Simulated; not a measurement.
# Na_Mg (0) in a 42-atom cell of Na2MgCl4 (Pbam), part 3 of 3

Wanted: the geometry of Na_Mg at charge 0 in Na2MgCl4 (Pbam), and the states that it brings. We take a cell of 42 host atoms with 1 Mg taken out and 1 Na put in.

Plane-wave PAW DFT, PBEsol; relaxation and single points of a defect supercell.

So far. Step 3 (Levels and charges at this geometry): Under PBEsol at one point at (¼, ¼, ¼), the highest filled state is spin up, spread over 22 of 42 atoms, and the lowest empty one, 0.10 eV above it, is spin down, spread over 17 of 42 atoms.

### 4. A twin run

Level of this step: plane-wave PAW DFT, PBEsol; relaxation of a defect supercell at fixed charge, one choice changed.

The first relaxation is repeated from undisplaced atoms, with a change in its input.

Input file q0_M1.try0/input.yaml:

```yaml
crystal:
  lattice:
    - [6.87985061, 0.0, 0.0]
    - [0.0, 11.78917421, 0.0]
    - [0.0, 0.0, 11.37719258]
  atoms:
    - { symbol: Na, position: [0.08588898, 0.6808967, 0.16666667] }
    - { symbol: Na, position: [0.91411102, 0.3191033, 0.16666667] }
[... 2 atom lines left out ...]
    - { symbol: Mg, position: [0.5, 0.5, 0.0] }
[... 9 atom lines left out ...]
    - { symbol: Na, position: [0.08588898, 0.6808967, 0.5] }
    - { symbol: Na, position: [0.91411102, 0.3191033, 0.5] }
[... 2 atom lines left out ...]
    - { symbol: Mg, position: [0.5, 0.5, 0.33333333] }
[... 7 atom lines left out ...]
    - { symbol: Cl, position: [0.73629736, 0.54401789, 0.5] }
    - { symbol: Cl, position: [0.26370264, 0.45598211, 0.5] }
    - { symbol: Na, position: [0.08588898, 0.6808967, 0.83333333] }
[... 3 atom lines left out ...]
    - { symbol: Na, position: [0.5, 0.5, 0.66666667] }
[... 3 atom lines left out ...]
    - { symbol: Cl, position: [0.62053902, 0.30368962, 0.66666667] }
    - { symbol: Cl, position: [0.37946098, 0.69631038, 0.66666667] }
[... 2 atom lines left out ...]
    - { symbol: Cl, position: [0.73629736, 0.54401789, 0.83333333] }
    - { symbol: Cl, position: [0.26370264, 0.45598211, 0.83333333] }
  host:
    repeats: [1, 1, 3]
    atoms:
      - { symbol: Na, position: [0.08588898, 0.6808967, 0.5] }
      - { symbol: Na, position: [0.91411102, 0.3191033, 0.5] }
      # ... 12 more atoms of the perfect host
basis:
  ecutwfc: 420
  xc_grid: 2
hamiltonian:
  xc: pbesol
kpoints:
  mp_grid: { grid: [1, 1, 1], shift: [0.25, 0.25, 0.25] }
magnetization:
  spin_polarized: true
  initial_magnetization: 1
  spin_locking: { lock_magnetization: hard }
scf:
  occupations: { method: fermi_dirac, width: 0.01 }
  max_iter: 60
output:
  forces: true
  charged_corrections:
    epsilon: [2.7, 2.76, 2.77]
    static_epsilon: [6.43, 8.7, 6.62]
    defect_position: [0.5, 0.5, 0.666667]
relax:
  f_tol: 0.02
  max_steps: 40
  escape_saddle: false
```

Run with:

```sh
> dft run input.yaml --threads 2 --pin off --max-ram 3768MiB --backend cpu --events-out ev --progress --plain --runs-dir out
```

Numbers of over 12 decimals in the logs are rounded to 6 here.

The program printed:

```text
[...]
Crystal: 42 atoms, lattice volume = 922.779 Å³
Basis set: ecut = 420 eV, 18023 PW (Γ), exchange–correlation on 96×160×160 points (8 copies of the dense FFT grid, shifted against one another)
Bands: 210, of which v1, the nominal top of the filled ones, is band 168 counted from 1 (167 counted from 0)
Symmetry: 2 space group operations
k-points: 1
[...]
Starting moments: Σ|m| = 1 μB on 42 of 42 sites
[...]
SCF iter   1: F=—  HF=-54296.691276 eV  |F-HF|=—  |Δ(HF+E_count)|=         —  Δρ=3.36e-2 (↑3.06e-2 ↓3.36e-2)  dr2=3.58e1  dr2_m=3.06e-2  M=1.000 μB ∫|m|=1.016 μB  β_m=0.30  ethr=3.10e-3  ⟨swp⟩=7.0  Hψ=1941  notcnv=0  defer=24
[...]
SCF iter  12: F=-54279.155595 eV  HF=-54279.155595 eV  |F-HF|=4.23e-8  |Δ(HF+E_count)|=   2.54e-6  Δρ=2.37e-6 (↑1.70e-6 ↓2.37e-6)  dr2=1.49e-7  dr2_m=8.08e-9  M=1.000 μB ∫|m|=1.053 μB  ethr=5.35e-10  ⟨swp⟩=3.0  Hψ=906  notcnv=0
SCF 1 converged in 12 iterations: F = -54279.155595 eV  dr2 = 1.49e-7
[...]
relax step   1: F+E_penalty+E_count = -54279.15559488 eV  Δ(F+E_penalty+E_count) = +0.000e0 eV  max|allowed force component| = 9.233e-1 eV/Å  Δτ_max = 0.0000 Å  (12 SCF iters, dr2 threshold 1.00e-5 eV, accepted)
[...]
relax step   2: F+E_penalty+E_count = -54279.57039071 eV  Δ(F+E_penalty+E_count) = -4.148e-1 eV  max|allowed force component| = 3.191e-1 eV/Å  Δτ_max = 0.1421 Å  (7 SCF iters, dr2 threshold 5.33e-5 eV, accepted)
[...]
relax step   5: F+E_penalty+E_count = -54279.64658022 eV  Δ(F+E_penalty+E_count) = -1.327e-3 eV  max|allowed force component| = 1.013e-2 eV/Å  Δτ_max = 0.0089 Å  (8 SCF iters, accepted)
NSCF: frozen V_eff on 1 k-points
[...]
SCF converged after 8 iterations
[...]
Magnetization: 1.0000 μB (168.0000 up, 167.0000 down)
Absolute magnetization: 1.0591 μB (∫|ρ↑−ρ↓|, with the PAW one-centre terms)
[...]
Per-site moments (μB) at R_I (Å): [(0.000158338, 1.142514), (0.000158338, 1.142514), (3.3646566171755484e-5, 1.140135), [... 39 left out ...]
Free energy (F): -54279.646580 eV
[...]
Internal energy: -54279.646350 eV  (E = F + TS)
E sigma→0 (E₀):  -54279.646465 eV
Entropy (-TS):   -0.000230 eV (-0.005 meV/atom)
Fermi energy:    1.778378 (↑ 4.639300, ↓ 1.764524) eV
[...]
--- Forces (eV/Å), atoms counted from 1 ---
  atom   1  Na     0.00042414    -0.00154535    -0.00075945
  atom   2  Na    -0.00042414     0.00154535     0.00075945
  [... 2 atoms left out ...]
  atom   5  Mg    -0.00255481    -0.00058053    -0.00789433
  [... 13 atoms left out ...]
  atom  19  Mg     0.00255481     0.00058053     0.00789433
  [... 7 atoms left out ...]
  atom  27  Cl     0.00030488    -0.00318545    -0.00308801
  atom  28  Cl    -0.00228992     0.00228429    -0.00123269
  [... 1 atom left out ...]
  atom  30  Na     0.00067124    -0.00290713     0.00016991
  [... 2 atoms left out ...]
  atom  33  Na     0.00000000     0.00000000     0.00000000
  [... 3 atoms left out ...]
  atom  37  Cl     0.00141091    -0.00154953    -0.00005075
  atom  38  Cl    -0.00141091     0.00154953     0.00005075
  [... 2 atoms left out ...]
  atom  41  Cl     0.00228992    -0.00228429     0.00123269
  atom  42  Cl    -0.00030488     0.00318545     0.00308801
  max |Σ_I F_I| component: 8.67e-19 eV/Å
--- Band table (eV) ---
[...]
--- Relaxed structure (5 steps of the walk, 5 accepted, 0 SCFs on fresh bases) ---
  F+E_penalty+E_count = -54279.64658022 eV   max|allowed force component| = 1.013e-2 eV/Å
  atoms:
    - { symbol: Na, position: [0.082851, 0.677357, 0.166581] }
    - { symbol: Na, position: [0.917149, 0.322643, 0.166753] }
    [... 2 atoms left out ...]
    - { symbol: Mg, position: [0.500581, 0.500110, 0.001496] }
    [... 13 atoms left out ...]
    - { symbol: Mg, position: [0.499419, 0.499890, 0.331837] }
    [... 7 atoms left out ...]
    - { symbol: Cl, position: [0.745665, 0.547964, 0.483815] }
    - { symbol: Cl, position: [0.254159, 0.452097, 0.484236] }
    [... 1 atom left out ...]
    - { symbol: Na, position: [0.915036, 0.323417, 0.835520] }
    [... 2 atoms left out ...]
    - { symbol: Na, position: [0.500000, 0.500000, 0.666667] }
    [... 3 atoms left out ...]
    - { symbol: Cl, position: [0.637832, 0.286659, 0.666044] }
    - { symbol: Cl, position: [0.362168, 0.713341, 0.667290] }
    [... 2 atoms left out ...]
    - { symbol: Cl, position: [0.745841, 0.547903, 0.849097] }
    - { symbol: Cl, position: [0.254335, 0.452036, 0.849519] }
```

Elapsed: 90 s, on 2 threads of Arm Neoverse V2, shared host; peak memory 1.8 GiB; 2.9 min of CPU time.

The change under test: symmetric start. Keys that steer the run, such as step limits, occupations and the start, can differ too, as the input shows.

Relaxation path:

```csv
step,energy less that of the first step (eV),largest force component (eV/Å)
1,0.0000,0.9233
2,-0.4148,0.3191
3,-0.4209,0.3081
4,-0.4897,0.0360
5,-0.4910,0.0101
```

Forces are held to the 2 operations that the run works with; a distortion that breaks them can't arise in this run.

The atoms that moved most (Å):

```csv
atom,dx,dy,dz,length
Cl37,0.119,-0.201,-0.007,0.233
Cl38,-0.119,0.201,0.007,0.233
Cl27,0.064,0.047,-0.184,0.201
Cl42,-0.064,-0.047,0.184,0.201
Cl28,-0.066,-0.046,-0.179,0.196
Cl41,0.066,0.046,0.179,0.196
Na15,-0.006,-0.051,-0.025,0.057
Na30,0.006,0.051,0.025,0.057
```

With the change (symmetric start) the relaxation ends 0.000 eV above the first, level with it.

### 5. Another attempt

The same state is set up once more, with less care.

Input file q0_M1.try2/input.yaml:

```yaml
crystal:
  lattice:
    - [6.87985061, 0.0, 0.0]
    - [0.0, 11.78917421, 0.0]
    - [0.0, 0.0, 11.37719258]
  atoms:
    - { symbol: Na, position: [0.0824485, 0.67679242, 0.16717305] }
    - { symbol: Na, position: [0.91678754, 0.3228031, 0.16734141] }
[... 2 atom lines left out ...]
    - { symbol: Mg, position: [0.50025551, 0.49977859, 0.00202548] }
[... 9 atom lines left out ...]
    - { symbol: Na, position: [0.08485629, 0.67663191, 0.49848392] }
    - { symbol: Na, position: [0.91547788, 0.32228532, 0.49816916] }
[... 2 atom lines left out ...]
    - { symbol: Mg, position: [0.49934467, 0.49955179, 0.3325285] }
[... 7 atom lines left out ...]
    - { symbol: Cl, position: [0.74583998, 0.54734743, 0.4844164] }
    - { symbol: Cl, position: [0.25392749, 0.45173783, 0.48484148] }
[... 1 atom line left out ...]
    - { symbol: Na, position: [0.91443638, 0.32279631, 0.83617382] }
[... 2 atom lines left out ...]
    - { symbol: Na, position: [0.49973343, 0.49973586, 0.66733467] }
[... 3 atom lines left out ...]
    - { symbol: Cl, position: [0.63728312, 0.28618281, 0.6666245] }
    - { symbol: Cl, position: [0.36229105, 0.71321198, 0.66799946] }
[... 2 atom lines left out ...]
    - { symbol: Cl, position: [0.74603442, 0.54738786, 0.84984401] }
    - { symbol: Cl, position: [0.25416756, 0.45161003, 0.8501686] }
  host:
    repeats: [1, 1, 3]
    atoms:
      - { symbol: Na, position: [0.08588898, 0.6808967, 0.5] }
      - { symbol: Na, position: [0.91411102, 0.3191033, 0.5] }
      # ... 12 more atoms of the perfect host
basis:
  ecutwfc: "30 meV"
  xc_grid: 2
hamiltonian:
  xc: pbesol
kpoints:
  mp_grid: { grid: [1, 1, 1], shift: [0.25, 0.25, 0.25] }
magnetization:
  spin_polarized: true
  initial_magnetization: 1
  spin_locking: { lock_magnetization: hard }
scf:
  occupations: { method: fixed }
  max_iter: 75
output:
  forces: true
  eigenvalues: true
  charged_corrections:
    epsilon: [2.7, 2.76, 2.77]
    static_epsilon: [6.43, 8.7, 6.62]
    defect_position: [0.5, 0.5, 0.666667]
```

The program printed:

```text
Error: inconsistent input (basis.ecutwfc, kpoints): the smallest per-k basis holds n_pw = 0 plane waves (k-point 0, counted from 0 among those solved) but the deck needs at least 169 band(s) per channel, and no run solves more bands than the smallest per-k [...]
```

The job ended after 0.09 s (2 threads; peak memory 0.09 GiB).

The program refused the input before any cycle.

The program's message: “Error: inconsistent input (basis.ecutwfc, kpoints): the smallest per-k basis holds n_pw = 0 plane waves (k-point 0, counted from 0 among those solved) but the deck needs at least 169 band(s) per chann …”

The fault put into the input: a cutoff in the wrong unit.

What was changed: basis.ecutwfc = "30 meV" (was 420).

From the caveats of place-levels on the PBEsol run of this state at one point at (¼, ¼, ¼), each cut to its opening words:

- charge 0 (1 μB): its alignment with the host at atomic sites is doubtful: the mean over the far sites moves by +0.0640 eV from their farther parts to their nearer, more than [...]
- charge 0 (1 μB): its displacements don't fall off away from the defect: farther atoms stand 0.021 Å off the host's places

### 6. Summary of results

* charge: 0
* total moment: 1.00 μB, locked in the input
* energy gained in the first finished relaxation of this state as set up: 0.83 eV, from the randomly displaced start
* largest displacement from the ideal sites: 0.23 Å
* neighbours of Na33: Cl 2.69, Cl 2.69, Cl 2.74, Cl 2.74, Cl 2.74, Cl 2.74 Å
* move of Na33 off its site: 0.00 Å
* highest filled state at the first k-point: spin up, spread over 22 of 42 atoms
* lowest empty state at the first k-point: 0.10 eV above it, spin down, spread over 17 of 42 atoms
* largest moment in an atom's sphere: 0.11 μB on Cl37; 1 other comes within a tenth of that

**Reading.** At charge 0 the cell relaxes by 0.83 eV from its start (a figure that depends in part on that start) in its first finished relaxation; after the last one (PBEsol) atoms stand up to 0.23 Å from the ideal sites; at the first k-point the highest filled state is spread over 22 of 42 atoms and the lowest empty one lies 0.10 eV above it. place-levels (PBEsol) holds charge 0 at 1 μB, and puts (0/−1) at 0.35 eV above the valence top, with a gap of 4.91 eV. The energy fell by 0.832 eV from the randomly displaced start; against the sites as typed, Cl37 ends farthest off, by 0.23 Å, once the mean shift is taken out. Under PBEsol the spin or a carrier reads as spread out; as far as it is, those hyperfine couplings shrink as the cell grows and aren't those of a centre alone. With the change (symmetric start) the relaxation ends 0.000 eV above the first, level with it. What this leaves open: one k-point off the zone centre stands for the whole zone; the images are only 6.9 Å apart; PBEsol makes the gap too small and tends to spread out bound carriers.

[Logs are printed without paths, hosts, clocks, repeated set-up lines and the standing remarks that a program may print on its own settings, such as how far it seeks lower states.]

[Hosts, paths, dates, database ids (printed as entryN), source tags and the programs' standing remarks are cut or masked in the printed files.]

[A defect's name tells the site on which it was built; relaxed atoms can leave that site.]

[For some hosts the program warned that the k-mesh of the response run may be too coarse for force constants and the static dielectric constant; such warnings are not shown here.]
